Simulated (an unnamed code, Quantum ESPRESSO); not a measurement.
# Angle-resolved view of monolayer H-MoTe2, part 5 of 6

How far below the vacuum do the levels of monolayer H-MoTe2 lie, and where along the normal do they sit? Spin–orbit coupling is left out of the bands unless a step names it.

What experiments report for this system:
- Band energy, valence band maximum at K minus valence band top at Gamma: 0.615 eV (ARPES (He I, 21.2 eV); pristine exfoliated monolayer, measured at 30-40 K). “Direct Measurement of the Electronic Structure and band gap nature of atomic-layer-thick 2H-MoTe2”, 2020, arxiv:2001.05894.

The unnamed code and Quantum ESPRESSO 7.5; DFT, LDA, plane-wave PAW, default files, scalar-relativistic (the session's first sound run).

So far. Step 4 (Layer-resolved bands, DOS and potential): The largest force component on a free atom is 0.129 eV/Å. The relaxation held a dispersion term that this run leaves out, so the two needn't agree; the term doesn't enter the levels.

### 8. Projected DOS and spectra

Level of this step: DFT, LDA, plane waves, ultrasoft GBRV pseudopotentials, scalar-relativistic (Quantum ESPRESSO).

projwfc.x splits the states by atom and shell, which the spectra need, since each shell has its own cross section.

The input, projwfc.in:

```
&projwfc
  prefix = 'pes'
  outdir = './tmp'
  filpdos = 'pes'
  ngauss = 0
  degauss = 0.00882
  DeltaE = 0.05
  Emin = -29.21
  Emax = 12.79
/
```

The run is started by

```bash
> OMP_NUM_THREADS=1 mpirun -n 8 projwfc.x -in projwfc.in > projwfc.out
```

Output:

```text
[banner, memory and clock lines left out]
Program PROJWFC v.7.5 starts

          URL

     ./tmp/pes.save/

     IMPORTANT: XC functional enforced from input :
     Exchange-correlation= PZ
                           (   1   1   0   0   0   0   0)
     Any further DFT definition will be discarded
     Please, verify this is what you really want

     negative rho (up, down):  2.455E-03 0.000E+00

     Gaussian broadening (read from input): ngauss,degauss=   0    0.008820

     Calling projwave ....
     one sub-group per band group will be used

     linear algebra parallelized on   4 procs

  Problem Sizes
  natomwfc =           21
  nx       =           11
  nbnd     =           21
  nkstot   =           19
  npwx     =          754
  nkb      =           44

     Atomic states used for projection
     (read from pseudopotential files):

     state #   1: atom   1 (Te ), wfc  1 (l=0 m= 1)
     state #   2: atom   1 (Te ), wfc  2 (l=1 m= 1)
     state #   3: atom   1 (Te ), wfc  2 (l=1 m= 2)
     state #   4: atom   1 (Te ), wfc  2 (l=1 m= 3)
     state #   5: atom   2 (Mo ), wfc  1 (l=0 m= 1)
     state #   6: atom   2 (Mo ), wfc  2 (l=1 m= 1)
     state #   7: atom   2 (Mo ), wfc  2 (l=1 m= 2)
     state #   8: atom   2 (Mo ), wfc  2 (l=1 m= 3)
     state #   9: atom   2 (Mo ), wfc  3 (l=2 m= 1)
     state #  10: atom   2 (Mo ), wfc  3 (l=2 m= 2)
     state #  11: atom   2 (Mo ), wfc  3 (l=2 m= 3)
     state #  12: atom   2 (Mo ), wfc  3 (l=2 m= 4)
     state #  13: atom   2 (Mo ), wfc  3 (l=2 m= 5)
     state #  14: atom   2 (Mo ), wfc  4 (l=0 m= 1)
     state #  15: atom   2 (Mo ), wfc  5 (l=1 m= 1)
     state #  16: atom   2 (Mo ), wfc  5 (l=1 m= 2)
     state #  17: atom   2 (Mo ), wfc  5 (l=1 m= 3)
     state #  18: atom   3 (Te ), wfc  1 (l=0 m= 1)
     state #  19: atom   3 (Te ), wfc  2 (l=1 m= 1)
     state #  20: atom   3 (Te ), wfc  2 (l=1 m= 2)
     state #  21: atom   3 (Te ), wfc  2 (l=1 m= 3)

 k =   0.0000000000  0.0000000000  0.0000000000
==== e(   1) =   -60.32082 eV ====
     psi = 0.973*[#   5]+0.010*[#   2]+0.010*[#  19]+0.004*[#  14]+0.002*[#   1]
          +0.002*[#  18]
    |psi|^2 = 1.000
==== e(   2) =   -34.52140 eV ====
     psi = 0.984*[#   6]+0.004*[#  15]+0.003*[#   2]+0.003*[#  19]+0.003*[#   1]
          +0.003*[#  18]
    |psi|^2 = 1.000
==== e(   3) =   -34.42925 eV ====
     psi = 0.494*[#   7]+0.494*[#   8]+0.005*[#  16]+0.005*[#  17]
    |psi|^2 = 1.000
==== e(   4) =   -34.42925 eV ====
     psi = 0.494*[#   7]+0.494*[#   8]+0.005*[#  16]+0.005*[#  17]
    |psi|^2 = 1.000
==== e(   5) =   -12.49129 eV ====
     psi = 0.366*[#  14]+0.306*[#   1]+0.306*[#  18]+0.009*[#   5]+0.005*[#   2]
          +0.005*[#  19]+0.002*[#   9]
    |psi|^2 = 0.999
==== e(   6) =   -11.41212 eV ====
     psi = 0.438*[#  15]+0.276*[#   1]+0.276*[#  18]+0.009*[#   6]
    |psi|^2 = 0.999
==== e(   7) =    -4.78918 eV ====
     psi = 0.310*[#   2]+0.310*[#  19]+0.214*[#   9]+0.061*[#  14]+0.039*[#   1]
          +0.039*[#  18]+0.014*[#   5]
    |psi|^2 = 0.987
==== e(   8) =    -1.64324 eV ====
     psi = 0.373*[#  12]+0.373*[#  13]+0.061*[#   3]+0.061*[#   4]+0.061*[#  20]
          +0.061*[#  21]+0.001*[#  16]+0.001*[#  17]
    |psi|^2 = 0.992
==== e(   9) =    -1.64324 eV ====
     psi = 0.373*[#  12]+0.373*[#  13]+0.061*[#   3]+0.061*[#   4]+0.061*[#  20]
          +0.061*[#  21]+0.001*[#  16]+0.001*[#  17]
    |psi|^2 = 0.992
==== e(  10) =    -1.30774 eV ====
     psi = 0.494*[#   2]+0.494*[#  19]+0.006*[#   6]
    |psi|^2 = 0.995
==== e(  11) =    -0.78793 eV ====
     psi = 0.376*[#  10]+0.376*[#  11]+0.060*[#   3]+0.060*[#   4]+0.060*[#  20]
          +0.060*[#  21]
    |psi|^2 = 0.991
==== e(  12) =    -0.78793 eV ====
     psi = 0.376*[#  10]+0.376*[#  11]+0.060*[#   3]+0.060*[#   4]+0.060*[#  20]
          +0.060*[#  21]
    |psi|^2 = 0.991
==== e(  13) =    -0.06825 eV ====
     psi = 0.731*[#   9]+0.112*[#   2]+0.112*[#  19]+0.007*[#   1]+0.007*[#  18]
          +0.002*[#   5]
    |psi|^2 = 0.970
==== e(  14) =     3.28127 eV ====
     psi = 0.187*[#   3]+0.187*[#   4]+0.187*[#  20]+0.187*[#  21]+0.113*[#  10]
          +0.113*[#  11]
    |psi|^2 = 0.975
==== e(  15) =     3.28127 eV ====
     psi = 0.187*[#   3]+0.187*[#   4]+0.187*[#  20]+0.187*[#  21]+0.113*[#  10]
          +0.113*[#  11]
    |psi|^2 = 0.975
==== e(  16) =     3.60831 eV ====
     psi = 0.180*[#   3]+0.180*[#   4]+0.180*[#  20]+0.180*[#  21]+0.118*[#  12]
          +0.118*[#  13]+0.017*[#  16]+0.017*[#  17]
    |psi|^2 = 0.990
[...]
psi = 0.180*[#   3]+0.180*[#   4]+0.180*[#  20]+0.180*[#  21]+0.118*[#  12]
          +0.118*[#  13]+0.017*[#  16]+0.017*[#  17]
[...]
psi = 0.088*[#  14]+0.025*[#   1]+0.025*[#  18]+0.017*[#   9]+0.011*[#   2]
          +0.011*[#  19]
[...]
psi = 0.040*[#  15]+0.014*[#   1]+0.014*[#  18]
[...]
psi = 0.154*[#  14]+0.040*[#   1]+0.040*[#  18]+0.018*[#   2]+0.018*[#  19]
          +0.010*[#   9]
[...]
psi = 0.236*[#  14]+0.056*[#   1]+0.056*[#  18]+0.019*[#   2]+0.019*[#  19]
          +0.002*[#   9]
[...]
k =   0.0000000000  0.0962250449  0.0000000000
[...]
+0.001*[#   1]+0.001*[#  14]+0.001*[#  18]
[...]
+0.003*[#  18]
[...]
psi = 0.494*[#   7]+0.494*[#   8]+0.005*[#  16]+0.005*[#  17]
[...]
+0.010*[#   5]+0.004*[#   2]+0.004*[#  19]+0.002*[#   3]+0.002*[#   4]
          +0.002*[#   9]+0.002*[#  20]+0.002*[#  21]
[...]
+0.003*[#  11]
[...]
+0.037*[#  18]+0.013*[#   5]+0.002*[#  12]+0.002*[#  13]+0.002*[#  16]
          +0.002*[#  17]+0.001*[#   3]+0.001*[#   4]+0.001*[#  20]+0.001*[#  21]

[...]
+0.067*[#  21]+0.015*[#  14]+0.007*[#   1]+0.007*[#  18]+0.002*[#  16]
          +0.002*[#  17]
[...]
+0.021*[#   4]+0.021*[#  20]+0.021*[#  21]+0.004*[#  15]+0.003*[#   6]

[...]
+0.064*[#  21]+0.003*[#  16]+0.003*[#  17]
[...]
+0.066*[#  21]
[...]
+0.055*[#   4]+0.055*[#  20]+0.055*[#  21]+0.004*[#  15]+0.003*[#   6]

[...]
+0.007*[#  12]+0.007*[#  13]+0.003*[#  16]+0.003*[#  17]+0.001*[#   5]
          +0.001*[#   3]+0.001*[#   4]+0.001*[#  20]+0.001*[#  21]+0.001*[#  14]

[...]
+0.145*[#  11]+0.025*[#   1]+0.025*[#  18]+0.017*[#  15]+0.002*[#   2]
          +0.002*[#  19]
[...]
+0.001*[#   4]+0.001*[#  20]+0.001*[#  21]
[...]
+0.002*[#   7]+0.002*[#   8]
[...]
+0.002*[#   7]+0.002*[#   8]
[...]
+0.094*[#  21]+0.020*[#  16]+0.020*[#  17]
[...]
+0.007*[#  11]+0.006*[#   6]
[...]
+0.012*[#  17]+0.011*[#  14]+0.010*[#   1]+0.010*[#  18]
[...]
+0.009*[#  18]+0.008*[#  14]
[...]
+0.137*[#  21]+0.014*[#  16]+0.014*[#  17]
[...]
k =   0.0000000000  0.3849001795  0.0000000000
[...]
+0.001*[#  16]+0.001*[#  17]+0.001*[#   1]+0.001*[#  18]
[...]
+0.001*[#   1]+0.001*[#  18]+0.001*[#   2]+0.001*[#  19]
[...]
+0.001*[#   4]+0.001*[#  20]+0.001*[#  21]
[...]
+0.003*[#  19]+0.002*[#   9]
[...]
+0.013*[#  18]+0.003*[#   6]
[...]
+0.003*[#   7]+0.003*[#   8]
[...]
+0.010*[#  15]+0.004*[#   6]
[...]
+0.127*[#  21]+0.030*[#  16]+0.030*[#  17]
[...]
+0.003*[#   1]+0.003*[#  18]
[...]
+0.102*[#  21]+0.010*[#  16]+0.010*[#  17]
[...]
+0.002*[#  11]+0.002*[#  19]
[...]
+0.002*[#   3]+0.002*[#   4]+0.002*[#  20]+0.002*[#  21]
[...]
k =   0.0000000000  0.4811252244  0.0000000000
[...]
+0.005*[#  16]+0.005*[#  17]+0.001*[#   1]+0.001*[#  18]
[...]
+0.003*[#   3]+0.003*[#   4]+0.003*[#  20]+0.003*[#  21]
[...]
k =   0.0000000000 -0.5773502692  0.0000000000
[...]
+0.001*[#   3]+0.001*[#   4]+0.001*[#  20]+0.001*[#  21]
[...]
k =   0.0833333333  0.1443375673  0.0000000000
[...]
psi = 0.494*[#   7]+0.494*[#   8]+0.005*[#  16]+0.005*[#  17]
[...]
+0.006*[#  17]+0.004*[#   2]+0.004*[#  19]+0.002*[#   5]
[...]
k =   0.0833333333  0.2405626122  0.0000000000
[...]
psi = 0.494*[#   7]+0.494*[#   8]+0.004*[#  16]+0.004*[#  17]
[...]
k =   0.0833333333  0.3367876571  0.0000000000
[...]
k =   0.0833333333  0.4330127019  0.0000000000
[...]
k =   0.0833333333  0.5292377468  0.0000000000
[...]
k =   0.1666666667  0.2886751346  0.0000000000
[...]
k =   0.1666666667  0.3849001795  0.0000000000
[...]
k =   0.1666666667  0.4811252244  0.0000000000
[...]
+0.010*[#  16]+0.010*[#  17]+0.002*[#   1]+0.002*[#  18]
[...]
+0.013*[#  16]+0.013*[#  17]+0.001*[#   1]+0.001*[#  18]
[...]
k =   0.1666666667  0.5773502692  0.0000000000
[...]
+0.106*[#  21]+0.018*[#  15]+0.003*[#   1]+0.003*[#  18]
[...]
k =   0.2500000000  0.4330127019  0.0000000000
[...]
+0.003*[#   3]+0.003*[#   4]+0.003*[#  20]+0.003*[#  21]
[...]
+0.024*[#  15]+0.003*[#   6]
[...]
+0.002*[#  16]+0.002*[#  17]+0.001*[#   1]+0.001*[#  18]
[...]
+0.003*[#  16]+0.003*[#  17]
[...]
+0.013*[#  17]+0.002*[#   9]+0.001*[#   1]+0.001*[#  18]
[...]
+0.015*[#  19]+0.009*[#   5]+0.003*[#   9]
[...]
k =   0.2500000000  0.5292377468  0.0000000000
[...]
+0.004*[#  21]+0.002*[#  16]+0.002*[#  17]
[...]
+0.002*[#  18]+0.001*[#  16]+0.001*[#  17]
[...]
+0.001*[#   7]+0.001*[#   8]
[...]
+0.011*[#  15]+0.001*[#   6]
[...]
+0.003*[#   2]+0.003*[#  19]
[...]
+0.002*[#  16]+0.002*[#  17]
[...]
+0.007*[#  21]+0.003*[#   9]+0.002*[#   1]+0.002*[#  18]
[...]
+0.034*[#  20]+0.034*[#  21]+0.029*[#  12]+0.029*[#  13]+0.008*[#   9]
          +0.008*[#   2]+0.008*[#  19]+0.007*[#   5]
[...]
+0.027*[#  20]+0.027*[#  21]+0.016*[#  12]+0.016*[#  13]+0.008*[#   5]
          +0.005*[#   2]+0.005*[#  19]+0.003*[#   9]+0.001*[#   1]+0.001*[#  18]

[...]
+0.001*[#   1]+0.001*[#   3]+0.001*[#   4]+0.001*[#  18]+0.001*[#  20]
[...]
+0.019*[#   2]+0.019*[#  19]+0.003*[#   3]+0.003*[#   4]+0.003*[#  20]
          +0.003*[#  21]+0.003*[#  12]+0.003*[#  13]+0.002*[#   9]
[...]
k =   0.3333333333  0.5773502692  0.0000000000
[...]
+0.002*[#  21]
[...]
+0.003*[#  21]
[...]
+0.028*[#  13]+0.005*[#   2]+0.005*[#  19]+0.004*[#   7]+0.004*[#   8]

[...]
psi = 0.429*[#   1]+0.429*[#  18]+0.071*[#  10]+0.071*[#  11]
[...]
+0.149*[#  21]
[...]
+0.140*[#   9]+0.005*[#   5]
[...]
+0.125*[#  17]+0.042*[#  12]+0.042*[#  13]+0.005*[#   7]+0.005*[#   8]

[...]
+0.054*[#  18]+0.014*[#  16]+0.014*[#  17]+0.003*[#   7]+0.003*[#   8]

[...]
+0.007*[#   6]
[...]
+0.033*[#  18]
[...]
+0.042*[#  21]+0.009*[#  16]+0.009*[#  17]
[...]
==== e(  14) =     1.18958 eV ====
     psi = 0.831*[#   9]+0.077*[#  14]+0.019*[#   3]+0.019*[#   4]+0.019*[#  20]
          +0.019*[#  21]
    |psi|^2 = 0.985
==== e(  15) =     2.23872 eV ====
     psi = 0.272*[#  10]+0.272*[#  11]+0.095*[#   3]+0.095*[#   4]+0.095*[#  20]
          +0.095*[#  21]
    |psi|^2 = 0.924
==== e(  16) =     2.77658 eV ====
     psi = 0.342*[#  12]+0.342*[#  13]+0.132*[#   2]+0.132*[#  19]+0.017*[#  16]
          +0.017*[#  17]+0.002*[#   1]+0.002*[#  18]
    |psi|^2 = 0.988
==== e(  17) =     4.37451 eV ====
     psi = 0.244*[#  10]+0.244*[#  11]+0.213*[#   2]+0.213*[#  19]+0.038*[#   1]
          +0.038*[#  18]
    |psi|^2 = 0.989
==== e(  18) =     5.29299 eV ====
     psi = 0.215*[#  16]+0.215*[#  17]+0.040*[#  12]+0.040*[#  13]+0.028*[#   3]
          +0.028*[#   4]+0.028*[#  20]+0.028*[#  21]
    |psi|^2 = 0.625
==== e(  19) =     5.47337 eV ====
     psi = 0.449*[#  14]+0.040*[#   3]+0.040*[#   4]+0.040*[#  20]+0.040*[#  21]
          +0.016*[#   9]+0.013*[#   5]
    |psi|^2 = 0.639
==== e(  20) =     7.64845 eV ====
     psi = 0.022*[#  15]+0.002*[#   3]+0.002*[#   4]+0.002*[#  20]+0.002*[#  21]

    |psi|^2 = 0.031
==== e(  21) =     8.72961 eV ====
     psi = 0.173*[#  16]+0.173*[#  17]+0.034*[#   1]+0.034*[#  18]+0.023*[#   2]
          +0.023*[#  19]+0.005*[#  12]+0.005*[#  13]
    |psi|^2 = 0.471

Lowdin Charges:

     Atom #   1: total charge =   5.4071, s =  1.5674,
     Atom #   1: total charge =   5.4071, p =  3.8397, pz=  1.4494, px=  1.1952, py=  1.1952,
     Atom #   1: total charge =   5.4071, d =  0.0000, dz2=  0.0000, dxz=  0.0000, dyz=  0.0000, dx2-y2=  0.0000, dxy=  0.0000,
     Atom #   2: total charge =  15.0681, s =  2.4302,
     Atom #   2: total charge =  15.0681, p =  7.3510, pz=  2.4953, px=  2.4279, py=  2.4279,
     Atom #   2: total charge =  15.0681, d =  5.2868, dz2=  1.0907, dxz=  1.0478, dyz=  1.0478, dx2-y2=  1.0502, dxy=  1.0502,
     Atom #   3: total charge =   5.4071, s =  1.5674,
     Atom #   3: total charge =   5.4071, p =  3.8397, pz=  1.4494, px=  1.1952, py=  1.1952,
     Atom #   3: total charge =   5.4071, d =  0.0000, dz2=  0.0000, dxz=  0.0000, dyz=  0.0000, dx2-y2=  0.0000, dxy=  0.0000,
     Spilling Parameter:   0.0045
```

This step gave:

| Item | Value |
| --- | --- |
| gap from the DOS mesh | 0.992 eV |
| share of occupied states in no projected shell | 0.0066 of the occupied states in the window |

[end of part 5 of 6]

[Logs are printed without paths, hosts, clocks, repeated set-up lines and the standing remarks that a program may print on its own settings, such as how far it seeks lower states.]

[Hosts, paths, dates, database ids (printed as entryN), source tags and the programs' standing remarks are cut or masked in the printed files.]

[Maps of the electrostatic potential energy from the unnamed code leave out the sawtooth potential of an applied field or a dipole correction, so their vacuum need not be flat; work functions include it.]
